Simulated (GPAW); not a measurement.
## ZrSe2: what the settings do to the optical spectrum

Settings are changed, step by step, from a base run on ZrSe2. The cell comes from an older database entry, whose edges can differ from later determinations, mostly by under a per cent.

Calculated with GPAW 26.7.0; DFT, PBE, plane-wave PAW (GPAW data sets), scalar-relativistic, RPA, optical limit.

This is a report of a sequence of runs, with most program output left out.

The database entry behind the starting cell differs from later determinations by our own check (c about 0.8 % long), so it need not match the best structure at ambient conditions.

### 1. Starting point

The structure is trigonal, space group P-3m1 (No. 164). Conventional cell: a = 3.798 Å, b = 3.798 Å, c = 6.192 Å, α = 90.00°, β = 90.00°, γ = 120.00°. Zr has 6 Se at 2.68 Å nearest. Nearest to Se lie 3 Zr at 2.68 Å. Farther neighbours and most contacts between anions are not listed.

Structure file:

```xyz
3
Lattice="3.7980 0.0000 0.0000 -1.8990 3.2892 0.0000 0.0000 0.0000 6.1920" Properties=species:S:1:pos:R:3 pbc="T T T"
Zr    0.0000    0.0000    0.0000
Se    1.8990    1.0964    4.6440
Se    0.0000    2.1928    1.5480
```

### 2. Bands for the response

At the fixed density, many empty bands are solved on the mesh of the response, since the spectrum sums over them.

This step: DFT, PBE, plane-wave PAW (GPAW data sets), scalar-relativistic, bands at fixed density (GPAW 26.7.0).

Input file nscf.py:

```python
from ase.dft.bandgap import bandgap
from gpaw import GPAW, FermiDirac

calc = GPAW('gs.gpw').fixed_density(kpts={'size': (9, 9, 5), 'gamma': True}, nbands=74, convergence={'bands': 68},
                                    occupations=FermiDirac(0.001), txt='nscf.txt')
print('gap (eV)', bandgap(calc, output=None)[0])
print('direct gap (eV)', bandgap(calc, direct=True, output=None)[0])
print('top band over the Fermi level (eV)', min(calc.get_eigenvalues(kpt=k)[67] for k in range(len(calc.get_ibz_k_points()))) - calc.get_fermi_level())
calc.write('full.gpw', mode='all')
```

On the command line:

```sh
$ OMP_NUM_THREADS=1 python nscf.py
```

It took 3.3 min on 1 thread of Arm Neoverse V1, shared host; peak memory 0.29 GiB.

Read-outs, printed or worked out from the files:

```
gap on the k-mesh      : 0.4089 eV
direct gap on the mesh : 1.054 eV
```

### 3. Dielectric function, RPA

Transitions between filled and empty bands, summed over the zone, give the optical response, so mesh, band count and broadening shape it.

The induced potential is part of this response.

This step: DFT, PBE, plane-wave PAW (GPAW data sets), scalar-relativistic, RPA, optical limit (GPAW 26.7.0).

Input file df.py:

```python
from gpaw.response.df import DielectricFunction

df = DielectricFunction('full.gpw', frequencies={'type': 'nonlinear', 'domega0': 0.03, 'omega2': 8},
                        ecut=50,
                        eta=0.15,
                        nbands=68,
                        txt='df.txt')
for direction in ['x', 'z']:
    df.get_dielectric_function(xc='RPA', direction=direction, filename=f'df_{direction}.csv')
```

On the command line:

```sh
$ OMP_NUM_THREADS=1 python df.py
```

Run time: 18 s. Hardware: 1 thread; peak memory 0.35 GiB.

Numbers from this step:

| Item | Value |
| --- | --- |
| electronic dielectric constant ε∞, mean over x, y and z (by symmetry where fewer were run) | 12.56 |

Sum at mesh points, not converged in k; values under the direct gap are tails of Lorentzian lines. Table of Im ε by photon energy; read off at these points:

```csv
photon energy (eV),E ∥ x,E ∥ z
0.00,0,0
0.50,0.706,0.136
1.00,4.55,0.648
1.50,13.9,3.00
1.77,22.4,4.37
1.84,22.2,4.64
2.00,20.5,4.27
2.50,6.84,1.92
3.00,6.57,2.54
3.50,5.82,1.63
4.00,7.29,2.32
4.50,8.78,3.14
5.00,9.18,2.94
5.17,10.3,2.94
5.50,8.29,3.25
6.00,6.94,3.43
6.50,4.94,4.01
7.00,3.84,4.32
7.50,3.40,5.30
8.00,3.20,4.83
8.50,3.58,5.27
9.00,3.19,6.52
9.50,2.66,4.83
10.00,2.19,3.17
10.50,1.55,2.59
11.00,1.51,2.09
11.50,1.61,1.96
12.00,1.69,2.02
12.50,1.82,1.87
13.00,1.45,2.06
13.50,1.28,2.12
```

The most distinct maxima of the Im ε (E ∥ x) lie at 1.77 and 5.17 eV, the highest at 1.77 eV. 

### 4. Scissors of 0.4 eV

A scissors shift moves all empty bands up rigidly, as a cheap stand-in for the quasiparticle correction.

Changes to df.py since step 3:

```diff
@@ -6,2 +6,3 @@
                         nbands=68,
+                        eshift=0.4,
                         txt='df.txt')
```

On the command line:

```sh
$ OMP_NUM_THREADS=1 python df.py
```

Run time: 18 s. Hardware: 1 thread; peak memory 0.35 GiB.

Numbers from this step:

- electronic dielectric constant ε∞, mean over x, y and z (by symmetry where fewer were run): 11.00
- main peak of Im epsilon, first axis: 2.171 eV

The runs together, line E ∥ x. Im ε, E ∥ x against photon energy; read off at these points:

```csv
photon energy (eV),base run,scissors of 0.4 eV
0.000,0,0
0.250,0.295,0.150
0.500,0.706,0.330
0.750,1.54,0.592
1.000,4.55,1.07
1.250,9.20,2.34
1.500,13.9,7.40
1.750,22.4,9.51
2.000,20.5,18.8
2.169,12.1,22.5
2.250,8.81,22.3
2.500,6.84,16.2
2.750,6.71,7.16
3.000,6.57,6.83
3.250,4.47,7.03
3.500,5.82,5.49
3.750,6.34,4.69
4.000,7.29,6.22
4.250,7.62,6.81
4.500,8.78,7.21
4.750,8.19,8.58
5.000,9.18,8.69
5.173,10.3,8.20
5.250,10.0,8.51
5.500,8.29,9.92
5.565,8.15,10.3
5.750,7.77,9.15
6.000,6.94,8.08
6.250,5.88,7.61
6.500,4.94,6.30
6.750,4.40,5.70
7.000,3.84,4.56
7.250,3.44,4.24
7.500,3.40,3.57
7.750,3.28,3.46
8.000,3.20,3.33
8.250,3.18,3.22
8.500,3.58,3.16
8.750,3.52,3.31
9.000,3.19,3.74
9.250,3.01,3.31
9.500,2.66,3.21
9.750,2.63,2.78
10.000,2.19,2.61
10.250,1.79,2.50
10.500,1.55,2.04
10.750,1.41,1.70
11.000,1.51,1.47
11.250,1.56,1.44
11.500,1.61,1.55
11.750,1.67,1.59
12.000,1.69,1.65
12.250,1.76,1.68
12.500,1.82,1.72
12.750,1.75,1.79
13.000,1.45,1.85
13.250,1.34,1.63
13.500,1.28,1.41
13.750,1.36,1.30
```

ε∞ goes from 12.6 to 11.0, at about the same cost with the bands' step included (this step alone took 18 s, against 18 s).

### 5. Scissors of 0.8 eV

Changes to df.py since step 4:

```diff
@@ -6,3 +6,3 @@
                         nbands=68,
-                        eshift=0.4,
+                        eshift=0.8,
                         txt='df.txt')
```

On the command line:

```sh
$ OMP_NUM_THREADS=1 python df.py
```

Elapsed: 18 s, on 1 thread; peak memory 0.35 GiB.

Numbers from this step:

- electronic dielectric constant ε∞, mean over x, y and z (by symmetry where fewer were run): 9.874
- main peak of Im epsilon, first axis: 2.571 eV

The runs together, line E ∥ x. Im ε, E ∥ x against photon energy; read off at these points:

```csv
photon energy (eV),base run,scissors of 0.8 eV
0.000,0,0
0.250,0.295,0.0886
0.500,0.706,0.188
0.750,1.54,0.315
1.000,4.55,0.499
1.250,9.20,0.809
1.500,13.9,1.47
1.750,22.4,3.68
2.000,20.5,9.24
2.250,8.81,12.0
2.500,6.84,22.1
2.585,6.79,22.6
2.750,6.71,21.7
3.000,6.57,10.8
3.250,4.47,6.96
3.500,5.82,6.77
3.750,6.34,7.01
4.000,7.29,4.71
4.250,7.62,5.49
4.500,8.78,6.29
4.750,8.19,7.30
5.000,9.18,7.38
5.173,10.3,8.78
5.250,10.0,8.92
5.500,8.29,8.39
5.750,7.77,8.97
5.969,7.11,10.3
6.000,6.94,10.3
6.250,5.88,8.49
6.500,4.94,7.85
6.750,4.40,7.22
7.000,3.84,5.95
7.250,3.44,5.24
7.500,3.40,4.44
7.750,3.28,4.00
8.000,3.20,3.45
8.250,3.18,3.44
8.500,3.58,3.31
8.750,3.52,3.22
9.000,3.19,3.15
9.250,3.01,3.48
9.500,2.66,3.65
9.750,2.63,3.21
10.000,2.19,3.13
10.250,1.79,2.70
10.500,1.55,2.64
10.750,1.41,2.29
11.000,1.51,1.88
11.250,1.56,1.61
11.500,1.61,1.43
11.750,1.67,1.50
12.000,1.69,1.58
12.250,1.76,1.61
12.500,1.82,1.68
12.750,1.75,1.69
13.000,1.45,1.76
13.250,1.34,1.82
13.500,1.28,1.82
13.750,1.36,1.51
```

ε∞ goes from 12.6 to 9.87, at about the same cost with the bands' step included (this step alone took 18 s, against 18 s).

The most distinct maxima of the Im ε, E ∥ x (base run) lie at 1.77 and 5.17 eV, the highest at 1.77 eV. 

### 6. Scissors of 1.2 eV

Changes to df.py since step 5:

```diff
@@ -6,3 +6,3 @@
                         nbands=68,
-                        eshift=0.8,
+                        eshift=1.2,
                         txt='df.txt')
```

On the command line:

```sh
$ OMP_NUM_THREADS=1 python df.py
```

The job ended after 18 s (1 thread; peak memory 0.35 GiB).

Read-outs, printed or worked out from the files:

* electronic dielectric constant ε∞, mean over x, y and z (by symmetry where fewer were run): 9.020
* main peak of Im epsilon, first axis: 2.973 eV

The runs together, line E ∥ x. Table of Im ε, E ∥ x by photon energy; read off at these points:

```csv
photon energy (eV),base run,scissors of 1.2 eV
0.000,0,0
0.250,0.295,0.0576
0.500,0.706,0.120
0.750,1.54,0.194
1.000,4.55,0.290
1.250,9.20,0.425
1.500,13.9,0.640
1.750,22.4,1.04
2.000,20.5,2.03
2.250,8.81,6.04
2.500,6.84,9.32
2.750,6.71,16.5
3.000,6.57,22.6
3.250,4.47,18.9
3.500,5.82,7.83
3.750,6.34,6.96
4.000,7.29,6.98
4.250,7.62,6.15
4.500,8.78,4.55
4.750,8.19,6.15
5.000,9.18,6.61
5.173,10.3,7.35
5.250,10.0,7.31
5.500,8.29,8.15
5.750,7.77,8.76
6.000,6.94,8.33
6.250,5.88,9.56
6.387,5.55,10.4
6.500,4.94,9.68
6.750,4.40,8.23
7.000,3.84,7.75
7.250,3.44,6.67
7.500,3.40,5.85
7.750,3.28,4.73
8.000,3.20,4.35
8.250,3.18,3.72
8.500,3.58,3.47
8.750,3.52,3.37
9.000,3.19,3.25
9.250,3.01,3.19
9.500,2.66,3.26
9.750,2.63,3.71
10.000,2.19,3.42
10.250,1.79,3.21
10.500,1.55,2.90
10.750,1.41,2.64
11.000,1.51,2.59
11.250,1.56,2.12
11.500,1.61,1.75
11.750,1.67,1.52
12.000,1.69,1.44
12.250,1.76,1.55
12.500,1.82,1.59
12.750,1.75,1.64
13.000,1.45,1.69
13.250,1.34,1.72
13.500,1.28,1.79
13.750,1.36,1.85
```

ε∞ goes from 12.6 to 9.02, at about the same cost with the bands' step included (this step alone took 18 s, against 18 s).

### 7. Scissors of 1.6 eV

The gap is opened by hand; the transitions move up and the static response falls.

Changes to df.py since step 6:

```diff
@@ -6,3 +6,3 @@
                         nbands=68,
-                        eshift=1.2,
+                        eshift=1.6,
                         txt='df.txt')
```

On the command line:

```sh
$ OMP_NUM_THREADS=1 python df.py
```

It took 18 s on 1 thread; peak memory 0.35 GiB.

Read-outs, printed or worked out from the files:

* electronic dielectric constant ε∞, mean over x, y and z (by symmetry where fewer were run): 8.346
* main peak of Im epsilon, first axis: 3.375 eV

The runs together, line E ∥ x. Table of Im ε, E ∥ x by photon energy; read off at these points:

```csv
photon energy (eV),base run,scissors of 1.6 eV
0.00,0,0
0.50,0.706,0.0826
1.00,4.55,0.189
1.50,13.9,0.368
1.77,22.4,0.540
2.00,20.5,0.790
2.50,6.84,2.99
3.00,6.57,10.6
3.38,4.85,22.7
3.50,5.82,22.3
4.00,7.29,7.07
4.50,8.78,7.19
5.00,9.18,5.09
5.17,10.3,6.22
5.50,8.29,7.13
6.00,6.94,8.89
6.50,4.94,8.79
6.76,4.39,10.3
7.00,3.84,8.81
7.50,3.40,7.46
8.00,3.20,5.52
8.50,3.58,4.14
9.00,3.19,3.46
9.50,2.66,3.23
10.00,2.19,3.39
10.50,1.55,3.26
11.00,1.51,2.75
11.50,1.61,2.41
12.00,1.69,1.67
12.50,1.82,1.48
13.00,1.45,1.62
13.50,1.28,1.70
```

ε∞ goes from 12.6 to 8.35, at about the same cost with the bands' step included (this step alone took 18 s, against 18 s).

The most distinct maxima of the Im ε, E ∥ x (base run) lie at 1.77 and 5.17 eV, the highest at 1.77 eV. 

### 8. Scissors of 2 eV

Changes to df.py since step 7:

```diff
@@ -6,3 +6,3 @@
                         nbands=68,
-                        eshift=1.6,
+                        eshift=2.0,
                         txt='df.txt')
```

On the command line:

```sh
$ OMP_NUM_THREADS=1 python df.py
```

Wall time 18 s (1 thread); peak memory 0.35 GiB.

Read-outs, printed or worked out from the files:

* electronic dielectric constant ε∞, mean over x, y and z (by symmetry where fewer were run): 7.790
* main peak of Im epsilon, first axis: 3.775 eV

The runs together, line E ∥ x. Table of Im ε, E ∥ x by photon energy; read off at these points:

```csv
photon energy (eV),base run,scissors of 2 eV
0.00,0,0
0.50,0.706,0.0596
1.00,4.55,0.132
1.50,13.9,0.240
1.77,22.4,0.329
2.00,20.5,0.440
2.50,6.84,0.971
3.00,6.57,4.79
3.50,5.82,14.2
3.76,6.37,22.7
4.00,7.29,20.8
4.50,8.78,7.04
5.00,9.18,6.75
5.17,10.3,4.94
5.50,8.29,5.90
6.00,6.94,7.37
6.50,4.94,8.87
7.00,3.84,9.26
7.21,3.43,10.4
7.50,3.40,8.37
8.00,3.20,6.99
8.50,3.58,4.97
9.00,3.19,3.87
9.50,2.66,3.42
10.00,2.19,3.23
10.50,1.55,3.60
11.00,1.51,3.22
11.50,1.61,2.69
12.00,1.69,2.22
12.50,1.82,1.58
13.00,1.45,1.54
13.50,1.28,1.64
```

ε∞ goes from 12.6 to 7.79, at about the same cost with the bands' step included (this step alone took 18 s, against 18 s).

The most distinct maxima of the Im ε, E ∥ x (base run) lie at 1.77 and 5.17 eV, the highest at 1.77 eV. 

### 9. Runs side by side

Times include the step that made the bands; memory is that of the last step alone.

Times are for 1 thread of Arm Neoverse V1, shared host. Results by setting:

```csv
no.,run,"electronic dielectric constant ε∞, mean over x, y and z (by symmetry where fewer were run)",time,memory (GiB)
1,"dielectric function, RPA",12.56,3.6 min,0.35
2,scissors of 0.4 eV,11.00,3.6 min,0.35
3,scissors of 0.8 eV,9.874,3.6 min,0.35
4,scissors of 1.2 eV,9.020,3.6 min,0.35
5,scissors of 1.6 eV,8.346,3.6 min,0.35
6,scissors of 2 eV,7.790,3.6 min,0.35
```

### 10. Results

* electronic dielectric constant ε∞, mean over x, y and z (by symmetry where fewer were run) (RPA): 12.6

What this shows: ε∞ moves most in “scissors of 2 eV” (-38 %), “scissors of 1.6 eV” (-34 %) and “scissors of 1.2 eV” (-28 %). On the mesh the gap is 0.41 eV and the least direct gap 1.05 eV, so on this mesh the band edges lie at different points. Across the runs of step 9 the electronic dielectric constant ε∞, mean over x, y and z (by symmetry where fewer were run) runs from 7.79 (scissors of 2 eV) to 12.6 (dielectric function, RPA). Excitons and phonon-assisted transitions are missing; PBE gaps are as a rule too small, which pulls the onset down and ε∞ up. In this version of GPAW the matrix elements of the optical limit are incomplete, which can lower ε − 1 by up to a tenth where first-row anions or d states rule, and shift it by more in d metals. In the base run the sum runs over mesh points 0.21 Å⁻¹ apart with no interpolation, so peaks are partly noise of the mesh; over so small a direct gap single mesh points weigh heavily, so ε∞, n and their changes from run to run can be far off.

[Machine, clock and banner lines and Python warnings are left out of the logs.]

[Logs are printed without paths, hosts, clocks, repeated set-up lines and the standing remarks that a program may print on its own settings, such as how far it seeks lower states.]

[Hosts, paths, dates, database ids (printed as entryN), source tags and the programs' standing remarks are cut or masked in the printed files.]
